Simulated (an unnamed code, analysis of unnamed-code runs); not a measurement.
**Vibrations at O_i in SiO2 (P3_221)**

Aim: the vibrational modes that O_i brings to SiO2 (P3_221) at charge 0. Model: a cell of 72 host atoms with 1 O put in, relaxed beforehand.

Calculated with the unnamed code; plane-wave PAW DFT, PBE; finite-displacement force constants among the atoms nearest to a defect, the others at rest; PAW set soft_1.

## Step 1: The starting structure

The cell holds 73 atoms: 24 Si and 49 O. Cell: a = 10.042 Å, b = 10.042 Å, c = 11.019 Å, α = 90.0°, β = 90.0°, γ = 120.0°. It derives from SiO2 (space group P3_221). Nearest the centre at fractional (0.463, 0.173, 0.405): O73 at 1.87 Å, Si3 at 2.27 Å, O40 at 2.31 Å, O17 at 2.32 Å, O7 at 2.36 Å, O23 at 2.57 Å, O51 at 2.66 Å, O9 at 2.72 Å.

The cell's shortest repeat is 10.0 Å.

## Step 2: Vibrational modes, charge 0

Forces under small displacements give the force constants. A mode that lives on the defect needs only the atoms around it, at up to six displacements each.

The 14 atoms nearest to the defect's starting centre are displaced in turn, the others stay at rest.

File phon.q0/input.yaml:

```yaml
crystal:
  lattice:
    - [10.04163817, 0.0, 0.0]
    - [-5.02081909, 8.69631375, 0.0]
    - [0.0, 0.0, 11.01854852]
  atoms:
    - { symbol: Si, position: [0.0108050157, 0.24302406734, 0.16811795519] }
    - { symbol: Si, position: [0.26876890512, 0.27040993974, -0.00299435125] }
    - { symbol: Si, position: [0.22232005354, -0.01881672152, 0.35871673935] }
[... 1 atom line left out ...]
    - { symbol: O, position: [0.2955808738, 0.42278746214, 0.43738870675] }
    - { symbol: O, position: [0.14499074967, 0.21798478358, 0.10813095662] }
    - { symbol: O, position: [0.20880438486, 0.12901994603, 0.39992512097] }
    - { symbol: O, position: [0.4424089163, 0.32048410593, 0.0445326019] }
    - { symbol: O, position: [0.35302674759, 0.09365383297, 0.17532438921] }
[... 1 atom line left out ...]
    - { symbol: Si, position: [0.26364542298, 0.26420476116, 0.50230150739] }
[... 3 atom lines left out ...]
    - { symbol: O, position: [0.12895854683, 0.21138031666, 0.6040275675] }
[... 1 atom line left out ...]
    - { symbol: O, position: [0.42203853837, 0.29572459058, 0.56754601335] }
    - { symbol: O, position: [0.36784938284, 0.07661655479, 0.73039169026] }
[... 2 atom lines left out ...]
    - { symbol: Si, position: [0.23927729528, 0.50391479774, 0.33762263003] }
    - { symbol: O, position: [0.0706148866, 0.8648342135, 0.28132091899] }
    - { symbol: O, position: [0.2546332055, 0.90491077212, 0.47610148509] }
[... 1 atom line left out ...]
    - { symbol: O, position: [0.20388981216, 0.62726433783, 0.40563359625] }
[... 1 atom line left out ...]
    - { symbol: O, position: [0.37292507907, 0.58753623664, 0.23588939428] }
[... 1 atom line left out ...]
    - { symbol: Si, position: [0.25061267496, 0.74810506017, 0.51787146174] }
[... 3 atom lines left out ...]
    - { symbol: O, position: [0.11919647805, 0.68103509128, 0.62329394475] }
[... 1 atom line left out ...]
    - { symbol: O, position: [0.41908719617, 0.79105373591, 0.56884993783] }
[... 1 atom line left out ...]
    - { symbol: Si, position: [0.51230674227, 0.25972222338, 0.14991506256] }
[... 1 atom line left out ...]
    - { symbol: Si, position: [0.74711206527, 0.0026903228, 0.33416707149] }
    - { symbol: O, position: [0.57324043241, 0.3725362731, 0.2672830149] }
    - { symbol: O, position: [0.78600415105, 0.41576364712, 0.43515914819] }
    - { symbol: O, position: [0.64622693495, 0.22655352692, 0.10446096955] }
    - { symbol: O, position: [0.7123850924, 0.12612943597, 0.40088769438] }
[... 1 atom line left out ...]
    - { symbol: O, position: [0.88164102837, 0.0841867996, 0.23171318752] }
    - { symbol: Si, position: [0.49823886615, 0.23631873135, 0.66948016153] }
    - { symbol: Si, position: [0.75998736789, 0.26017317466, 0.50170671768] }
[... 1 atom line left out ...]
    - { symbol: O, position: [0.57499499072, 0.3648957366, 0.77660776678] }
[... 1 atom line left out ...]
    - { symbol: O, position: [0.62569886206, 0.20534268579, 0.60433327427] }
[... 1 atom line left out ...]
    - { symbol: O, position: [0.92001312369, 0.29598349111, 0.5662642056] }
[... 3 atom lines left out ...]
    - { symbol: Si, position: [0.73368504061, 0.49749204595, 0.33344646546] }
    - { symbol: O, position: [0.58827346999, 0.87734287478, 0.26968780596] }
[... 2 atom lines left out ...]
    - { symbol: O, position: [0.70447056329, 0.62558895345, 0.39909932647] }
[... 1 atom line left out ...]
    - { symbol: O, position: [0.86788181594, 0.5756117142, 0.23065385849] }
[... 9 atom lines left out ...]
    - { symbol: O, position: [0.38266188656, 0.02428645818, 0.28325337953] }
  host:
    repeats: [2, 2, 2]
    atoms:
      - { symbol: Si, position: [0.0, 0.47647467, 0.33333333] }
      - { symbol: Si, position: [0.52352533, 0.52352533, 0.0] }
      # ... 7 more atoms of the perfect host
basis:
  ecutwfc: 420
  xc_grid: 2
hamiltonian:
  xc: pbe
  pseudopotentials: { kind: paw, paw: { folder: soft_1 } }
kpoints:
  mp_grid: { grid: [1, 1, 1] }
scf:
  occupations: { method: fermi_dirac, width: 0.01 }
  max_iter: 80
output: {}
checkpoint:
  read: "../q0.relax_smeared.run"
  write: "../phon.q0.run"
  compress: false
  write_wavefunctions: false
  write_every: 100000
phonons:
  supercell: [1, 1, 1]
  displaced_sites: [2, 6, 8, 10, 16, 22, 36, 39, 40, 42, 45, 46, 50, 72]
```

Started as:

```sh
$ dft run input.yaml --threads 4 --pin off --max-ram 11304MiB --backend cpu --events-out ev --progress --plain --runs-dir out
```

Numbers of over 12 decimals in the logs are rounded to 6 here.

What it wrote:

```text
[... repeated set-up lines and file paths are left out, and long positions are rounded to six places ...]
Engine: dft, aarch64-unknown-linux-gnu
Pseudopotentials: kind: paw
Pseudopotential: Si, paw, valence charge 4, recommended cutoff 420 eV (normal), soft_1/Si.paw
Pseudopotential: O, paw, valence charge 6, recommended cutoff 420 eV (normal), soft_1/O.paw
Functional definition: PBE
  parameter kappa = 0.804
  parameter beta = 0.066725
  exchange = pbe_x(kappa = kappa, mu = beta*pi^2/3)
  correlation = pbe_c(beta = beta)
Crystal: 73 atoms, lattice volume = 962.197 Å³
Basis set: ecut = 420 eV, 18793 PW (Γ), exchange–correlation on 144×144×150 points (8 copies of the dense FFT grid, shifted against one another)
Bands: 268, of which v1, the nominal top of the filled ones, is band 195 counted from 1 (194 counted from 0)
Symmetry: 1 space group operations
k-points: 1
Non-local potential: Si, projectors of the file, l = 0: 2, l = 1: 2, l = 2: 1
Non-local potential: O, projectors of the file, l = 0: 2, l = 1: 2, l = 2: 1
PAW form: soft (Blöchl's): semilocal exchange-correlation on the pseudo side does not see the compensation charge
PAW one-centre angular grid: Si, 110 points (default); XC on 64 Gauss nodes
PAW one-centre angular grid: O, 110 points (default); XC on 64 Gauss nodes
Initial density: read from a saved state, or passed on in memory by an earlier SCF of this step, an earlier step, the calling program or the single point that the run made first
Stability of the state it starts from, as read at its close in the unpolarized treatment: not read negative (Ritz values of 1 − χ₀K, real part plus size of imaginary part, from 1.1 to 1.3, by its mixing steps under no symmetry)
Initial wavefunctions: those read from a saved state, or passed on in memory by an earlier step or the calling program
Functional: x = pbe(κ = 0.804, μ = 0.219515), c = pbe(β = 0.066725)
iter 1 solved again at ethr=1.22e-11 eV; its pass at ethr=3.10e-3 eV (dr2=4.76e-8 eV) is discarded
SCF iter   1: F=—  HF=-43140.986932 eV  |F-HF|=—  |Δ(HF+E_count)|=         —  Δρ=2.42e-6  dr2=4.76e-8  ethr=1.22e-11  ⟨swp⟩=2.0  Hψ=748  notcnv=0
preconditioner: auto → Resta (q_TF=auto, 2.347 Å⁻¹)  ε∞=3.0  [insulator: Δε(μ)=4.726 eV  Ē_g=16.604 eV  σ=0.010 eV  W_gap=1.00  n_scr=212 (ndim 8)  ℏωp=23.6 eV  f_vac=0.141  D(μ)=0.00/eV (n_scr^D=0)  ε∞_Penn≈3.0]
SCF iter   2: F=—  HF=-43140.986932 eV  |F-HF|=—  |Δ(HF+E_count)|=  9.46e-11  Δρ=1.16e-6  dr2=1.27e-8  ethr=1.22e-11  ⟨swp⟩=3.0  Hψ=464  notcnv=0
SCF iter   3: F=—  HF=-43140.986932 eV  |F-HF|=—  |Δ(HF+E_count)|=  8.88e-10  Δρ=5.25e-7  dr2=3.87e-9  ethr=3.26e-12  ⟨swp⟩=2.0  Hψ=463  notcnv=0
SCF iter   4: F=—  HF=-43140.986932 eV  |F-HF|=—  |Δ(HF+E_count)|=   2.97e-9  Δρ=1.90e-7  dr2=4.48e-10  ethr=1.00e-12  ⟨swp⟩=2.0  Hψ=366  notcnv=0
SCF iter   5: F=-43140.986932 eV  HF=-43140.986932 eV  |F-HF|=1.46e-11  |Δ(HF+E_count)|=  3.06e-10  Δρ=6.60e-8  dr2=3.71e-11  ethr=1.00e-12  ⟨swp⟩=4.0  Hψ=1064  notcnv=0
SCF 1 converged in 5 iterations: F = -43140.986932 eV  dr2 = 3.71e-11
[...]
SCF 2 converged in 9 iterations: F = -43140.986889 eV  dr2 = 2.09e-12
[...]
SCF 3 converged in 6 iterations: F = -43140.986889 eV  dr2 = 4.98e-12
[...]
SCF 4 converged in 9 iterations: F = -43140.986815 eV  dr2 = 2.40e-12
[...]
SCF 5 converged in 6 iterations: F = -43140.986818 eV  dr2 = 3.48e-12
[...]
SCF 6 converged in 9 iterations: F = -43140.986869 eV  dr2 = 2.75e-12
[...]
SCF 7 converged in 6 iterations: F = -43140.986868 eV  dr2 = 3.55e-12
[...]
SCF 8 converged in 9 iterations: F = -43140.986775 eV  dr2 = 2.94e-12
[...]
SCF 9 converged in 7 iterations: F = -43140.986795 eV  dr2 = 9.69e-13
[...]
SCF 10 converged in 9 iterations: F = -43140.986786 eV  dr2 = 3.70e-12
[...]
SCF 11 converged in 7 iterations: F = -43140.986799 eV  dr2 = 9.96e-13
[...]
SCF 12 converged in 9 iterations: F = -43140.986796 eV  dr2 = 3.69e-12
[...]
SCF 13 converged in 6 iterations: F = -43140.986797 eV  dr2 = 5.32e-12
[...]
SCF 14 converged in 9 iterations: F = -43140.986874 eV  dr2 = 1.29e-12
[...]
SCF 81 converged in 6 iterations: F = -43140.986877 eV  dr2 = 5.01e-12
[...]
SCF 82 converged in 9 iterations: F = -43140.986835 eV  dr2 = 2.72e-12
[...]
SCF 83 converged in 6 iterations: F = -43140.986839 eV  dr2 = 3.56e-12
[...]
SCF 84 converged in 9 iterations: F = -43140.986856 eV  dr2 = 2.44e-12
[...]
SCF 85 converged in 6 iterations: F = -43140.986855 eV  dr2 = 4.04e-12
SCF converged after 5 iterations
Free energy (F): -43140.986932 eV
Harris-Foulkes:  -43140.986932 eV  (|F-HF|=1.46e-11)
Internal energy: -43140.986932 eV  (E = F + TS)
E sigma→0 (E₀):  -43140.986932 eV
Fermi energy:    5.188082 eV
--- Per-component energies (eV) ---
  E_band       = -1839.560241
  E_kinetic    = 9474.489582
  E_local      = -24564.645515  (includes V_loc(G=0)·N_el)
  E_nonlocal   = 3086.006760
  E_hartree    = 9024.342213
  E_xc         = -4887.251211
  E_vxc        = -5655.476010  (∫ρ·V_xc dr)
  E_paw        = -20303.832811  (= ΣΔE_a)
  E_vpaw       = -2228.660367  (= ΣTr[D̂ρ^β])
  E_aug_tail   = 0.040726  (compensation charges beyond the density's cutoff)
  E_ewald      = -14970.136675
  E_smearing   = -0.000000  (= −TS)
  E_closure    = 0.000000  (closes the sum)
  Σ components = -43140.986932   (vs F -43140.986932, Δ=0.00e0)
--- Forces (eV/Å), atoms counted from 1 ---
  atom   1  Si     0.00002524    -0.00054131     0.00008259
  atom   2  Si    -0.00229244    -0.00017310     0.00022704
  atom   3  Si    -0.00402317    -0.00247476    -0.00013467
  [... 3 atoms left out ...]
  atom   7  O      0.00020567    -0.00057342     0.00028358
  [... 1 atom left out ...]
  atom   9  O     -0.00274037    -0.00650229     0.00390826
  [... 1 atom left out ...]
  atom  11  Si    -0.00152033    -0.00187179    -0.00057053
  [... 5 atoms left out ...]
  atom  17  O      0.00260691    -0.00034905     0.00152094
  [... 5 atoms left out ...]
  atom  23  O     -0.00256972     0.00423553    -0.00288692
  [... 16 atoms left out ...]
  atom  40  O      0.00111223     0.00263358     0.00210700
  [... 2 atoms left out ...]
  atom  43  O     -0.00063846    -0.00006421     0.00104076
  [... 7 atoms left out ...]
  atom  51  O      0.00070717     0.00010847    -0.00025039
  [... 21 atoms left out ...]
  atom  73  O      0.00143802     0.00153427    -0.00456002
  max |Σ_I F_I| component: 1.64e-6 eV/Å
--- Band table (eV) ---
  k-point 0: bands = ["-18.5222", "-17.1480", "-16.8124", "-16.7324", [... 260 left out ...] "13.6310", "13.6639", "13.7147", "13.7184"]
--- Phonons: 84 displaced members + reference (amplitude 0.0025 Å, Σ member SCF iterations 640) ---
  symmetry images taken by strict's conditions (phonons.symmetry_images: auto; settled by no image being taken that strict refuses)
  force constants formed among 14 of 73 sites (Si 2, O 6, O 8, Si 10, O 16, O 22, Si 36, O 39, O 40, O 42, Si 45, Si 46, O 50, O 72); the other 59 at rest. The modes move the named sites alone.
  the frequencies, the zero-point energy and the sums are of the block with the acoustic sum rule laid on its rows. Row sums over every site: 6.8e-4 eV/Å² at the most
  transpose residual: 3.8e-4 eV/Å²
  largest component of a force at the reference: 6.5e-3 eV/Å on a named site, 4.0e-3 eV/Å on a site at rest
  frequencies among the named sites at Γ of the cell (cm⁻¹): 152.63 189.98 206.64 211.58 215.94 238.06 250.72 260.77 273.49 280.77 290.31 326.36 333.25 346.89 351.05 357.59 379.60 396.26 405.40 420.80 452.21 490.44 577.67 615.83 633.02 638.35 659.65 674.68 [...]
  unstable modes among the named sites: 0
  frequencies as built, with no sum rule (cm⁻¹): 152.63 189.97 206.64 211.59 215.94 238.06 250.72 260.77 273.49 280.76 290.31 326.36 333.25 346.88 351.05 357.59 379.60 396.26 405.40 420.80 452.21 490.44 577.66 615.83 633.02 638.35 659.65 674.68 679.13 730.58 [...]
  zero-point energy: 1.465246 eV/cell   skipped modes (ω ≤ 0): 0
  not written: the harmonic force-constant file, the file of eigenvectors (these modes' are written with the force constants), the density of states and the dispersion, which are of every site
```

Run time: 8.8 min. Hardware: 4 threads of Arm Neoverse V1, shared host; peak memory 1.1 GiB.

Frequencies (cm⁻¹): 153, 190, 207, 212, 216, 238, 251, 261, 273, 281, 290, 326, 333, 347, 351, 358, 380, 396, 405, 421, 452, 490, 578, 616, 633, 638, 660, 675, 679, 731, 739, 752, 802, 856, 967, 1014, 1044, 1068, 1075, 1086, 1090, 1103.

The highest modes, neighbours within 0.3 cm⁻¹ together, with the atoms that hold the largest share of the mass-weighted motion:

```
mode (cm⁻¹)  modes   mostly on  share
       1103      1   3 O atoms   0.78
       1090      1   6 O atoms   0.85
       1086      1   3 O atoms   0.79
       1075      1   6 O atoms   0.77
       1068      1   3 O atoms   0.71
       1044      1   5 O atoms   0.73
       1014      1   4 O atoms   0.71
        967      1   3 O atoms   0.85
        856      1   2 O atoms   0.55
        802      1   2 O atoms   0.67
        752      1  3 Si atoms   0.81
        739      1  4 Si atoms   0.91
```

Displacements in the mode at 1103 cm⁻¹, the longest set to 1:

```
atom      x      y      z
 O17   0.81  -0.07   0.59
 O51  -0.67  -0.05   0.47
  O7   0.14  -0.32  -0.19
Si46   0.01   0.05  -0.28
Si11  -0.27   0.02  -0.08
Si47   0.17   0.08  -0.15
 Si3  -0.13   0.14   0.00
 O23   0.08  -0.10   0.12
```

The same force constants with one atom's mass changed (harmonic; one of equivalent atoms and modes; a selection: the three modes with most weight on each atom were tried, and rows pass where the shift fits the atom's share).

```
atom  mass (u)  new mass (u)  mode (cm⁻¹)  with the new mass (cm⁻¹)  old over new
 O40    15.999        17.999         1014                       991         1.023
 O73    15.999        17.999          967                       953         1.015
 O73    15.999        17.999          856                       834         1.025
 O40    15.999        17.999          616                       604         1.020
 O40    15.999        17.999          290                       286         1.017
 O73    15.999        17.999          153                       149         1.027
 Si3    28.085        29.974          856                       846         1.011
 Si3    28.085        29.974          739                       736         1.005
 Si3    28.085        29.974          633                       622         1.017
```

## Step 3: Results

- atoms displaced: 14
- highest modes: 1103, 1090, 1086, 1075 cm⁻¹
- highest mode lies on: 3 O atoms, share 0.78

What this shows: The highest mode among the displaced atoms lies at 1103 cm⁻¹, with a share of 0.78 on 3 O atoms. No mode lies more than 3 % above the host's highest zone-centre mode (1201 cm⁻¹, from a linear-response run of the host's unit cell, which may be at another functional or a lower cutoff, so it is good to some per cent); those near or below it would mix with host modes that the held atoms shut out, so they aren't local modes for certain. In the relaxed cell the nearest neighbours of O17 are Si11 at 1.63 Å, Si46 at 1.63 Å and O5 at 2.63 Å. Limits: harmonic modes at zero temperature, the far atoms held, one cell of 73 atoms sampled at the zone centre, and PBE's own bond lengths, which move frequencies by a few per cent.

[Logs are printed without paths, hosts, clocks, repeated set-up lines and the standing remarks that a program may print on its own settings, such as how far it seeks lower states.]

[Hosts, paths, dates, database ids (printed as entryN), source tags and the programs' standing remarks are cut or masked in the printed files.]

[For some hosts the program warned that the k-mesh of the response run may be too coarse for force constants and the static dielectric constant; such warnings are not shown here.]
